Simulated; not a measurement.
# Monolayer ZrSiTe: surface electronic structure, part 2 of 4

How far below the vacuum do the levels of monolayer ZrSiTe lie, and where along the normal do they sit? Spin–orbit coupling is left out of the bands unless a step names it.

DFT, LDA, plane-wave PAW, default files, scalar-relativistic.

So far, work function, upper face (eV): step 3 (relaxing the atoms) 4.91. Also gap on the k-mesh (eV): step 2 (the crystal that the slab is cut from) 0.149.

## (4) Bands by layer

The main run: bands along the zone's path, the projected DOS and the planar potential.

The input, input.yaml:

```yaml
crystal:
  lattice:
    - [3.69, 0.0, 0.0]
    - [0.0, 3.69, 0.0]
    - [0.0, 0.0, 21.8832]
  atoms:
    - { symbol: Te, position: [0.5, 0.0, 0.6524555313] }
    - { symbol: Zr, position: [0.0, 0.5, 0.5946922614] }
    - { symbol: Si, position: [0.5, 0.5, 0.5] }
    - { symbol: Si, position: [0.0, 0.0, 0.5] }
    - { symbol: Zr, position: [0.5, 0.0, 0.4053077386] }
    - { symbol: Te, position: [0.0, 0.5, 0.3475444687] }
kpoints:
  mp_grid: { grid: [8, 8, 1] }
scf:
  occupations: { method: fermi_dirac, width: 0.02 }
  n_extra_bands: 9
hamiltonian:
  xc: lda
  pseudopotentials: { kind: paw }
output:
  forces: true
  write_potential: true
  volumetric_format: []
  efg: { contact_densities: true }
  dos:
    projected: true
    de: 0.05
    e_range: [-30, 12]
    method: { smearing: { sigma: 0.12, scheme: gaussian } }
  eigenstates:
    kpoints:
      - [0.5, 0.5, 0.0]
      - [0.475, 0.475, 0.0]
      - [0.45, 0.45, 0.0]
      - [0.425, 0.425, 0.0]
      - [0.4, 0.4, 0.0]
      - [0.375, 0.375, 0.0]
      # [... 40 more points ...]
      - [0.5, 0.42857143, 0.0]
      - [0.5, 0.46428571, 0.0]
    e_range: [-8.0, 6.0]
    unfold:
      supercell_matrix: [[1, 0, 0], [0, 1, 0], [0, 0, 1]]
      layers:
        axis: 3
        edges: [0.164756, 0.449566, 0.449666, 0.550334, 0.550434, 0.835244]
```

Run with:

```console
$ dft run input.yaml --threads 2 --pin off --max-ram 6144MiB --backend cpu --events-out ev --progress --plain --runs-dir out
```

Numbers of over 12 decimals in the logs are rounded to 6 here.

The program printed:

```text
[...]
Crystal: 6 atoms, lattice volume = 297.964 Å³
Basis set: ecut = 420 eV, 5825 PW (Γ)
Bands: 41, of which v1, the nominal top of the filled ones, is band 32 counted from 1 (31 counted from 0)
Symmetry: 16 space group operations
[...]
k-points: 15 of 64
[...]
SCF iter   1: F=—  HF=-23031.535822 eV  |F-HF|=—  |Δ(HF+E_count)|=         —  Δρ=4.10e-3  dr2=7.06e-2  ethr=1.77e-3  ⟨swp⟩=8.3  Hψ=2980  notcnv=0
[...]
SCF iter   7: F=-23031.531744 eV  HF=-23031.531744 eV  |F-HF|=9.79e-10  |Δ(HF+E_count)|=   1.43e-7  Δρ=2.37e-6  dr2=2.24e-8  ethr=1.56e-10  ⟨swp⟩=19.5  Hψ=5311  notcnv=0
SCF 1 converged in 7 iterations: F = -23031.531744 eV  dr2 = 2.24e-8
[...]
SCF converged after 7 iterations
Free energy (F): -23031.531744 eV
[...]
Internal energy: -23031.526686 eV  (E = F + TS)
E sigma→0 (E₀):  -23031.529215 eV
Entropy (-TS):   -0.005058 eV (-0.843 meV/atom)
Fermi energy:    2.500147 eV
[...]
--- Forces (eV/Å), atoms counted from 1 ---
  atom   1  Te     0.00000000     0.00000000     0.13794635
  atom   2  Zr     0.00000000     0.00000000     0.17318241
  atom   3  Si    -0.00000000     0.00000000     0.00000000
  atom   4  Si     0.00000000     0.00000000    -0.00000000
  atom   5  Zr     0.00000000     0.00000000    -0.17318241
  atom   6  Te     0.00000000     0.00000000    -0.13794635
  max |Σ_I F_I| component: 2.78e-17 eV/Å
[...]
atom   1  Te V_zz =    -3.718252   η = 0.0000   by run symmetry: allowed
            electrostatic potential = -8640.627471 V   contact ρ = 1462944.628793 e/Å³
  atom   2  Zr V_zz =    +2.324475   η = 0.0000   by run symmetry: allowed
            electrostatic potential = -5916.089438 V   contact ρ = 488368.720075 e/Å³
  atom   3  Si V_zz =    -6.444288   η = 0.0000   by run symmetry: allowed
            electrostatic potential = -1354.674581 V   contact ρ = 12693.481338 e/Å³
  atom   4  Si V_zz =    -6.444288   η = 0.0000   by run symmetry: allowed
            electrostatic potential = -1354.674581 V   contact ρ = 12693.481338 e/Å³
  atom   5  Zr V_zz =    +2.324475   η = 0.0000   by run symmetry: allowed
            electrostatic potential = -5916.089438 V   contact ρ = 488368.720075 e/Å³
  atom   6  Te V_zz =    -3.718252   η = 0.0000   by run symmetry: allowed
            electrostatic potential = -8640.627471 V   contact ρ = 1462944.628793 e/Å³
--- Band table (eV; the first three rows and the last of 15) ---
  k-point 0: bands = [... 28 lower, 1.1922, 1.1922, 1.5440, 1.5440, 3.5241, 3.6928, 4.2420, 4.3797, ... 5 higher]
  k-point 1: bands = [... 28 lower, 1.1324, 1.1694, 1.3694, 1.6857, 3.6907, 3.7942, 3.8227, 4.3471, ... 5 higher]
  k-point 2: bands = [... 28 lower, 0.9334, 1.0241, 1.2019, 1.9279, 3.1133, 3.3364, 4.3240, 4.6750, ... 5 higher]
  k-point 14: bands = [... 28 lower, 0.2783, 0.2783, 0.8179, 0.8179, 3.9639, 3.9639, 5.6616, 5.6616, ... 5 higher]
```

It took 23 s on 2 threads of Arm Neoverse V1, shared host; peak memory 0.72 GiB; 46 s of CPU time.

Numbers from this step:

| Property | Result |
| --- | --- |
| free energy | -23031.5317 eV |
| energy at zero smearing | -23031.5292 eV |
| smearing term TS | 0.005058 eV |
| Fermi energy | 2.500 eV |
| zero of energy | Fermi level |
| share of occupied states in no projected shell | 0.0069 of the occupied states in the window |
| DOS at the Fermi level | 2.859 states/eV/cell |
| work function, upper face | 4.791 eV |
| work function, lower face | 4.791 eV |

A(k,E), total over k along the path and E. Zero: Fermi level.

Ten even steps from '_' (0.04 eV⁻¹) to '@' (4.89 eV⁻¹), each cell a mean:
```
++####++==--++**==--..______..----==**####**##########%%**++
..::++++====++**%%**--::..::--++####**##%%%%####%%%%##==::..
......--==--::--==**##%%%%######******==::..::--::..........
====----====::..::==######%%**==--::....__________..::--====
::::::----==**++====++**++++**++--....__________..--==::::::
________..::::------..........::====--..______::==::..______
______________::==..____________..::--==::..====..__________
____________..::..::::..........::----==**##--..____________
________..::------==++******++==------**##%%++::....________
------====++====--==++########%%%%@@%%**++++####++++==------
++++++======::..::==****++**++==++************%%##++++****++
====--::----==++####**++++**##++--::--==++++==--**==--======
......--====++%%##==----==--::++++==----::..--==--==::......
....::++++####======--======----==::..________..====++::....
####@@@@##++----....--::..::::....::..__________..==**######
++++++::....::------::......::--::::--..______..::==****++++
----::..::::....::::::::::::::::....::============::::====--
--::::::..__..::________________..____....::....________::--
__________....__________________....________________________
........::..______________________..______________________..
==--::..____________________________..________________..--==
..::..________________________________..____________--==::..
```
Columns: k along the path (Å⁻¹) from 0 to 2.91; rows upwards: E (eV) from -7.7 to 3.36.

A(k,E), top over k along the path and E. Zero: Fermi level.

Ten even steps from '0' (0.01 eV⁻¹) to '9' (2.07 eV⁻¹), each cell a mean:
```
677543554310001234566678778876
135544457532123466567777897421
111443233678877756642123211111
444344212467785332100000012344
222334654445446531000000134322
000012232211111244210002421000
000000013100000012331133100000
000000111211111122345521000000
000011222356665432246642110000
222344333357777887754466543222
454433112565554334566656545554
443223457853235422345543433344
111233597321212554322134231111
112458843333333342100001434211
889985321111111112100000134788
654211122211111222310001246556
111111001112221111244445421221
111000000000000000012211000001
000000000000000000000000000000
000000000000000000000000000000
100000000000000000000000000001
000000000000000000000000000000
```
Columns: k along the path (Å⁻¹) from 0 to 2.91; rows upwards: E (eV) from -7.7 to 3.36.

A(k,E), middle over k along the path and E. Zero: Fermi level.

Values in eV⁻¹, 12 rows by 16 columns, each cell a mean:
```
0.16 0.38 0.31 0.49 0.73 0.24 0.10 0.17 0.57 0.82 0.89 0.80 0.52 0.52 0.45 0.15
0.12 0.19 0.35 0.28 0.37 0.71 0.57 0.60 0.63 0.57 0.41 0.25 0.29 0.16 0.12 0.12
0.20 0.16 0.19 0.35 0.36 0.55 0.74 0.68 0.41 0.23 0.12 0.08 0.10 0.20 0.19 0.20
0.04 0.04 0.06 0.16 0.51 0.17 0.12 0.11 0.15 0.34 0.53 0.44 0.37 0.10 0.04 0.04
0.10 0.10 0.17 0.54 0.40 0.51 0.33 0.39 0.45 0.49 0.93 1.19 0.36 0.12 0.09 0.10
0.80 0.67 0.75 0.54 0.30 0.40 0.64 0.65 0.84 1.08 0.67 0.50 1.18 0.69 0.70 0.80
0.24 0.38 0.66 0.33 0.33 0.81 1.22 0.98 0.57 0.27 0.35 0.44 0.58 0.87 0.34 0.23
0.10 0.51 0.39 0.34 0.59 0.56 0.55 0.50 0.16 0.13 0.08 0.06 0.18 0.72 0.46 0.10
0.43 0.49 0.28 0.58 0.66 0.58 0.22 0.42 0.44 0.18 0.09 0.06 0.08 0.22 0.95 0.40
1.15 0.62 0.48 0.54 0.44 0.10 0.09 0.10 0.45 0.15 0.10 0.11 0.07 0.05 0.25 1.18
0.44 0.49 0.66 0.32 0.05 0.03 0.02 0.02 0.11 0.45 0.05 0.01 0.01 0.03 0.13 0.40
1.19 0.58 0.11 0.04 0.02 0.01 0.01 0.01 0.02 0.25 0.34 0.01 0.01 0.14 1.13 1.23
```
Columns: k along the path (Å⁻¹) from 0 to 2.91; rows upwards: E (eV) from -7.7 to 3.36.

Peaks of A(k,E) at the labelled points: for each region the eleven nearest the zero at most, each over 6 % of that point's highest, and the highest may be left out; weight and spread sum the levels within three half widths or 0.3 eV, so near peaks share levels. Peaks of the spectral function, the first 40 of 64 rows:

| point | weight on | E (eV) | A (1/eV) | weight near the peak | rms spread of levels (eV) |
| --- | --- | --- | --- | --- | --- |
| M | total | -7 | 3.272 | 2 | 0 |
| M | total | -5.28 | 3.45 | 2 | 0 |
| M | total | -4.18 | 6.452 | 4 | 0.023 |
| M | total | -2.22 | 3.675 | 4 | 0.27 |
| M | total | -1.7 | 3.648 | 4 | 0.27 |
| M | total | 1.46 | 3.302 | 2 | 0 |
| M | total | 3.16 | 3.654 | 2 | 0 |
| M | top | -7 | 0.307 | 0.177 | 0 |
| M | top | -5.28 | 0.401 | 0.18 | 0 |
| M | top | -4.18 | 3.145 | 1.983 | 0.023 |
| M | top | -2.22 | 1.57 | 1.439 | 0.262 |
| M | top | -1.7 | 1.078 | 1.439 | 0.262 |
| M | top | 1.46 | 1.4 | 0.847 | 0 |
| M | top | 3.16 | 1.74 | 0.963 | 0 |
| M | middle | -7 | 2.656 | 1.645 | 0 |
| M | middle | -5.3 | 2.647 | 1.639 | 0 |
| M | middle | -1.68 | 1.496 | 1.119 | 0.212 |
| M | middle | 1.46 | 0.501 | 0.304 | 0 |
| M | middle | 3.18 | 0.173 | 0.075 | 0 |
| Γ | total | -4.84 | 1.725 | 1 | 0 |
| Γ | total | -3.62 | 2.126 | 2 | 0.222 |
| Γ | total | -3.2 | 2.369 | 4 | 0.431 |
| Γ | total | -2.62 | 3.767 | 3 | 0.274 |
| Γ | total | -1.7 | 3.344 | 4 | 0.27 |
| Γ | total | -1.3 | 4.612 | 5 | 0.274 |
| Γ | total | -0.98 | 4.327 | 4 | 0.176 |
| Γ | total | 1.14 | 3.277 | 2 | 0.084 |
| Γ | total | 1.98 | 6.681 | 5 | 0.114 |
| Γ | top | -4.84 | 0.66 | 0.384 | 0 |
| Γ | top | -3.64 | 0.904 | 0.748 | 0.214 |
| Γ | top | -3.22 | 0.685 | 0.748 | 0.214 |
| Γ | top | -2.62 | 0.693 | 0.57 | 0.29 |
| Γ | top | -1.3 | 2.099 | 2.14 | 0.249 |
| Γ | top | -0.98 | 1.915 | 1.859 | 0.176 |
| Γ | top | 1.14 | 1.054 | 0.592 | 0.084 |
| Γ | top | 1.96 | 2.847 | 2.189 | 0.117 |
| Γ | middle | -4.84 | 0.404 | 0.23 | 0 |
| Γ | middle | -3.18 | 1.008 | 1.907 | 0.284 |
| Γ | middle | -2.62 | 2.379 | 1.857 | 0.249 |
| Γ | middle | -1.7 | 0.944 | 0.62 | 0.161 |

The DOS has structure finer than the step of the table below, so its rows give means over 1 eV, whole bins alone (the curve runs from -28.9 to 3.27 eV). Peaks (eV: height): total -27.0: 43.7, -2.0: 7.88, 2.9: 8.82; Te 5p -3.4: 2.98, -2.9: 3.13, -2.0: 3.75, -1.2: 2.67; Zr 4d -1.5: 3.10, 0.1: 2.26, 1.3: 2.86, 2.9: 6.34; Si 3p -4.6: 1.45, -2.8: 1.62, -2.1: 1.65, -1.6: 2.40; Te 5s -11.6: 1.78, -11.0: 3.95.

* holds the states left over by the projection beside any projected weight of its own. DOS against E, zero at the Fermi level; means over each step; 7 of 10 lines; values in states/eV/cell:

| E (eV) | total | Te 5p | Zr 4d | Si 3p | Te 5s | Si 3s | Zr 5s |
| --- | --- | --- | --- | --- | --- | --- | --- |
| -28 | 0 | 0 | 0 | 0 | 0 | 0 | 0 |
| -27 | 12.0 | 0.0815 | 0.00953 | 0.108 | 0.0181 | 0.0222 | 0.0107 |
| -26 | 6.4e-5 | 0 | 0 | 0 | 0 | 0 | 0 |
| -25 | 0 | 0 | 0 | 0 | 0 | 0 | 0 |
| -24 | 0 | 0 | 0 | 0 | 0 | 0 | 0 |
| -23 | 0 | 0 | 0 | 0 | 0 | 0 | 0 |
| -22 | 0 | 0 | 0 | 0 | 0 | 0 | 0 |
| -21 | 0 | 0 | 0 | 0 | 0 | 0 | 0 |
| -20 | 0 | 0 | 0 | 0 | 0 | 0 | 0 |
| -19 | 0 | 0 | 0 | 0 | 0 | 0 | 0 |
| -18 | 0 | 0 | 0 | 0 | 0 | 0 | 0 |
| -17 | 0 | 0 | 0 | 0 | 0 | 0 | 0 |
| -16 | 0 | 0 | 0 | 0 | 0 | 0 | 0 |
| -15 | 0 | 0 | 0 | 0 | 0 | 0 | 0 |
| -14 | 0 | 0 | 0 | 0 | 0 | 0 | 0 |
| -13 | 5.3e-4 | 0 | 0 | 0 | 2.8e-4 | 4.4e-5 | 2.0e-4 |
| -12 | 1.16 | 0.0152 | 0.0262 | 0.0211 | 0.777 | 0.0359 | 0.273 |
| -11 | 2.94 | 0.0442 | 0.267 | 0.0455 | 2.34 | 0.0794 | 0.125 |
| -10 | 0.832 | 0.00715 | 0.0686 | 0.134 | 0.0969 | 0.468 | 0.0413 |
| -9 | 0.708 | 0.00575 | 0.0750 | 0.198 | 0.0155 | 0.357 | 0.0450 |
| -8 | 0.607 | 0.00541 | 0.0766 | 0.169 | 0.00249 | 0.317 | 0.0269 |
| -7 | 0.975 | 0.00868 | 0.156 | 0.247 | 0.00123 | 0.530 | 0.0181 |
| -6 | 0.506 | 0.00506 | 0.0971 | 0.171 | 4.8e-4 | 0.224 | 0.00182 |
| -5 | 2.48 | 1.00 | 0.432 | 0.640 | 0.0512 | 0.0895 | 0.232 |
| -4 | 3.23 | 1.65 | 0.676 | 0.504 | 0.0510 | 0.155 | 0.138 |
| -3 | 4.30 | 2.08 | 1.07 | 0.862 | 0.0335 | 0.0953 | 0.0694 |
| -2 | 5.78 | 2.22 | 1.81 | 1.40 | 0.0684 | 0.0757 | 0.0737 |
| -1 | 4.07 | 1.37 | 1.55 | 0.952 | 0.0392 | 0.0591 | 0.0154 |
| 0 | 1.55 | 0.254 | 0.882 | 0.302 | 0.0128 | 0.0304 | 0.00787 |
| 1 | 3.01 | 0.294 | 2.17 | 0.181 | 0.0168 | 0.0505 | 0.0657 |
| 2 | 3.81 | 0.575 | 2.28 | 0.406 | 0.0246 | 0.197 | 0.0505 |

Sums over each group's atoms; a table of it gives point samples, which can step over narrow peaks. The DOS of the group by E, zero at the Fermi level; 7 of 14 lines; values in states/eV:

| E (eV) | layer 3: Si 3p | layer 1: Te 5p | other layers: Te 5p | layer 2: Zr 4d | other layers: Zr 4d | layer 3: Si 3s | layer 1: Te 5s |
| --- | --- | --- | --- | --- | --- | --- | --- |
| -28 | 0 | 0 | 0 | 0 | 0 | 0 | 0 |
| -27 | 0.277 | 0.103 | 0.103 | 0.0118 | 0.0118 | 0.0582 | 0.0236 |
| -26 | 0 | 0 | 0 | 0 | 0 | 0 | 0 |
| -25 | 0 | 0 | 0 | 0 | 0 | 0 | 0 |
| -24 | 0 | 0 | 0 | 0 | 0 | 0 | 0 |
| -23 | 0 | 0 | 0 | 0 | 0 | 0 | 0 |
| -22 | 0 | 0 | 0 | 0 | 0 | 0 | 0 |
| -21 | 0 | 0 | 0 | 0 | 0 | 0 | 0 |
| -20 | 0 | 0 | 0 | 0 | 0 | 0 | 0 |
| -19 | 0 | 0 | 0 | 0 | 0 | 0 | 0 |
| -18 | 0 | 0 | 0 | 0 | 0 | 0 | 0 |
| -17 | 0 | 0 | 0 | 0 | 0 | 0 | 0 |
| -16 | 0 | 0 | 0 | 0 | 0 | 0 | 0 |
| -15 | 0 | 0 | 0 | 0 | 0 | 0 | 0 |
| -14 | 0 | 0 | 0 | 0 | 0 | 0 | 0 |
| -13 | 0 | 0 | 0 | 0 | 0 | 0 | 0 |
| -12 | 0.0192 | 0.00542 | 0.00542 | 0.00775 | 0.00775 | 0.0474 | 0.380 |
| -11 | 0.0582 | 0.0310 | 0.0310 | 0.201 | 0.201 | 0.0157 | 1.74 |
| -10 | 0.145 | 0.00376 | 0.00376 | 0.0381 | 0.0381 | 0.510 | 0.0532 |
| -9 | 0.168 | 0.00203 | 0.00203 | 0.0350 | 0.0350 | 0.349 | 0.00774 |
| -8 | 0.196 | 0.00320 | 0.00320 | 0.0433 | 0.0433 | 0.352 | 1.0e-3 |
| -7 | 0.211 | 0.00388 | 0.00388 | 0.0750 | 0.0750 | 0.499 | 1.6e-4 |
| -6 | 0.228 | 0.00310 | 0.00310 | 0.0663 | 0.0663 | 0.311 | 2.8e-4 |
| -5 | 0.355 | 0.472 | 0.472 | 0.156 | 0.156 | 0.0359 | 0.0164 |
| -4 | 0.360 | 0.814 | 0.814 | 0.280 | 0.280 | 0.0853 | 0.0164 |
| -3 | 0.953 | 1.07 | 1.07 | 0.464 | 0.464 | 0.0872 | 0.0170 |
| -2 | 1.36 | 1.56 | 1.56 | 0.938 | 0.938 | 0.0837 | 0.0432 |
| -1 | 0.893 | 0.781 | 0.781 | 0.609 | 0.609 | 0.0621 | 0.0203 |
| 0 | 0.365 | 0.176 | 0.176 | 0.671 | 0.671 | 0.0444 | 0.0125 |
| 1 | 0.179 | 0.128 | 0.128 | 1.16 | 1.16 | 0.0521 | 0.00618 |
| 2 | 0.351 | 0.292 | 0.292 | 1.04 | 1.04 | 0.218 | 0.0106 |
| 3 | 0.619 | 0.242 | 0.242 | 2.27 | 2.27 | 0.247 | 0.0939 |

Simulated valence spectra by photon energy, shown to 13 eV, since a deeper line would dwarf them at some energies; the 100 % can be that line's tail at the edge; this run's widths, added to any smearing of the DOS itself: Gaussian 0.35 eV, Lorentzian 0.1 eV plus 0.05 an eV of depth. The intensity by binding energy, zero at the Fermi level; values in % of the maximum within 13 eV:

| binding energy (eV) | 21.2 eV | 150 eV | 600 eV | 1486.7 eV | 8047.8 eV |
| --- | --- | --- | --- | --- | --- |
| -1.0 | 1.10 | 1.31 | 1.42 | 1.62 | 1.05 |
| -0.5 | 2.03 | 2.22 | 2.36 | 2.53 | 1.53 |
| 0.0 | 14.1 | 13.1 | 13.7 | 12.5 | 5.60 |
| 0.5 | 25.9 | 27.1 | 26.9 | 26.1 | 13.4 |
| 1.0 | 60.6 | 61.0 | 62.9 | 65.2 | 38.2 |
| 1.5 | 98.0 | 99.2 | 98.3 | 94.1 | 48.0 |
| 2.0 | 82.8 | 84.4 | 89.0 | 98.7 | 64.3 |
| 2.5 | 61.7 | 64.8 | 67.7 | 76.7 | 51.3 |
| 3.0 | 53.8 | 57.0 | 60.8 | 72.2 | 50.8 |
| 3.5 | 50.6 | 51.1 | 57.2 | 68.5 | 48.9 |
| 4.0 | 37.2 | 39.5 | 44.2 | 55.5 | 42.0 |
| 4.5 | 38.0 | 46.9 | 48.0 | 59.0 | 44.9 |
| 5.0 | 22.2 | 28.9 | 28.7 | 35.3 | 27.2 |
| 5.5 | 8.47 | 15.4 | 13.1 | 14.4 | 9.52 |
| 6.0 | 5.98 | 14.0 | 11.1 | 11.6 | 6.58 |
| 6.5 | 3.99 | 10.3 | 8.46 | 9.11 | 5.40 |
| 7.0 | 5.86 | 17.8 | 13.7 | 14.4 | 7.94 |
| 7.5 | 5.02 | 16.5 | 12.6 | 13.3 | 7.72 |
| 8.0 | 3.77 | 13.6 | 10.4 | 11.3 | 7.22 |
| 8.5 | 3.97 | 15.7 | 11.8 | 13.0 | 8.80 |
| 9.0 | 3.37 | 14.3 | 11.2 | 12.9 | 10.1 |
| 9.5 | 3.55 | 16.3 | 13.2 | 16.0 | 14.3 |
| 10.0 | 3.61 | 18.2 | 16.0 | 21.1 | 23.2 |
| 10.5 | 5.11 | 25.7 | 25.7 | 37.7 | 51.7 |
| 11.0 | 6.41 | 37.9 | 40.9 | 63.9 | 97.6 |
| 11.5 | - | 29.5 | 31.9 | 51.2 | 79.6 |
| 12.0 | - | 16.3 | 17.6 | 28.5 | 43.9 |
| 12.5 | - | 7.01 | 7.65 | 12.2 | 18.0 |

Maxima picked by a test of local sharpness, so broad peaks and shoulders can be missing; peaks within 0.45 eV of a curve's cut are left out. Valence peaks, by row:

| photon energy (eV) | binding energy (eV) | height (% of the maximum within 13 eV) | main shell | its share (%) |
| --- | --- | --- | --- | --- |
| 21.2 | 7.15 | 5.977 | Zr 4d | 83.84 |
| 21.2 | 4.5 | 38.07 | Zr 4d | 59.19 |
| 21.2 | 3.4 | 52.28 | Zr 4d | 63.78 |
| 21.2 | 1.4 | 100 | Zr 4d | 80.94 |
| 150 | 27 | 141 | Zr 4p | 98.9 |
| 150 | 11.05 | 38.3 | Te 5s | 75.5 |
| 150 | 8.45 | 15.78 | Si 3s | 51.15 |
| 150 | 7.25 | 18.94 | Si 3s | 52.47 |
| 150 | 5.8 | 16.76 | Si 3s | 37.71 |
| 150 | 4.55 | 47.44 | Zr 4d | 33.27 |
| 150 | 3.4 | 52.42 | Zr 4d | 44.59 |
| 150 | 1.45 | 100 | Zr 4d | 56.97 |
| 600 | 27 | 263.9 | Zr 4p | 99.5 |
| 600 | 11.05 | 41.35 | Te 5s | 77.24 |
| 600 | 8.45 | 11.91 | Si 3s | 51.04 |
| 600 | 7.2 | 14.4 | Si 3s | 51.96 |
| 600 | 5.75 | 13.36 | Zr 4d | 35.59 |
| 600 | 4.5 | 48.14 | Te 5p | 39.98 |
| 600 | 3.4 | 58.73 | Zr 4d | 46.16 |
| 600 | 2 | 89.29 | Zr 4d | 52.93 |
| 600 | 1.4 | 100 | Zr 4d | 65.79 |
| 1487 | 27 | 415.9 | Zr 4p | 99.59 |
| 1487 | 11.1 | 64.98 | Te 5s | 86.11 |
| 1487 | 8.45 | 13.05 | Si 3s | 55.66 |
| 1487 | 7.25 | 15.01 | Si 3s | 59.61 |
| 1487 | 4.5 | 59.09 | Te 5p | 58.75 |
| 1487 | 3.4 | 70.27 | Te 5p | 61.61 |
| 1487 | 2.85 | 75.07 | Te 5p | 62.11 |
| 1487 | 2.05 | 100 | Te 5p | 57.61 |
| 1487 | 1.35 | 96.89 | Zr 4d | 47.32 |
| 8048 | 27 | 256.8 | Zr 4p | 99.44 |
| 8048 | 11.1 | 100 | Te 5s | 95.2 |
| 8048 | 7.25 | 8.375 | Si 3s | 61.89 |
| 8048 | 4.5 | 45.02 | Te 5p | 74.25 |
| 8048 | 3.4 | 49.9 | Te 5p | 83.53 |
| 8048 | 2.9 | 52.1 | Te 5p | 86.29 |
| 8048 | 2.1 | 66.71 | Te 5p | 83.57 |
| 8048 | 1.3 | 51.81 | Te 5p | 81.31 |

The planar mean, electrostatic potential oscillates, so the rows of the table below give means over windows of 2.33 Å about each position, cut where the curve ends. Its maxima inside the range that stand out by 2 % of the span (Å: eV): 7.6: -0.547, 9.9: -1.18, 12.0: -1.18, 14.3: -0.547. Its minima: 7.0: -2.09, 8.8: -12.0, 10.9: -16.0, 13.1: -12.0, 14.9: -2.09.

From the Fermi level. Planar mean, electrostatic potential against z; means over each step:

| z (Å) | planar mean, electrostatic potential (eV) |
| --- | --- |
| 1.17 | 4.79 |
| 3.50 | 4.79 |
| 5.83 | 3.37 |
| 8.16 | -6.57 |
| 10.48 | -8.02 |
| 12.82 | -7.11 |
| 15.14 | 0.911 |
| 17.48 | 4.76 |
| 19.80 | 4.79 |

(Continued in part 3 of 4.)

[Logs are printed without paths, hosts, clocks, repeated set-up lines and the standing remarks that a program may print on its own settings, such as how far it seeks lower states.]

[Hosts, paths, dates, database ids (printed as entryN), source tags and the programs' standing remarks are cut or masked in the printed files.]

[Maps of the electrostatic potential energy from the program leave out the sawtooth potential of an applied field or a dipole correction, so their vacuum need not be flat; work functions include it.]
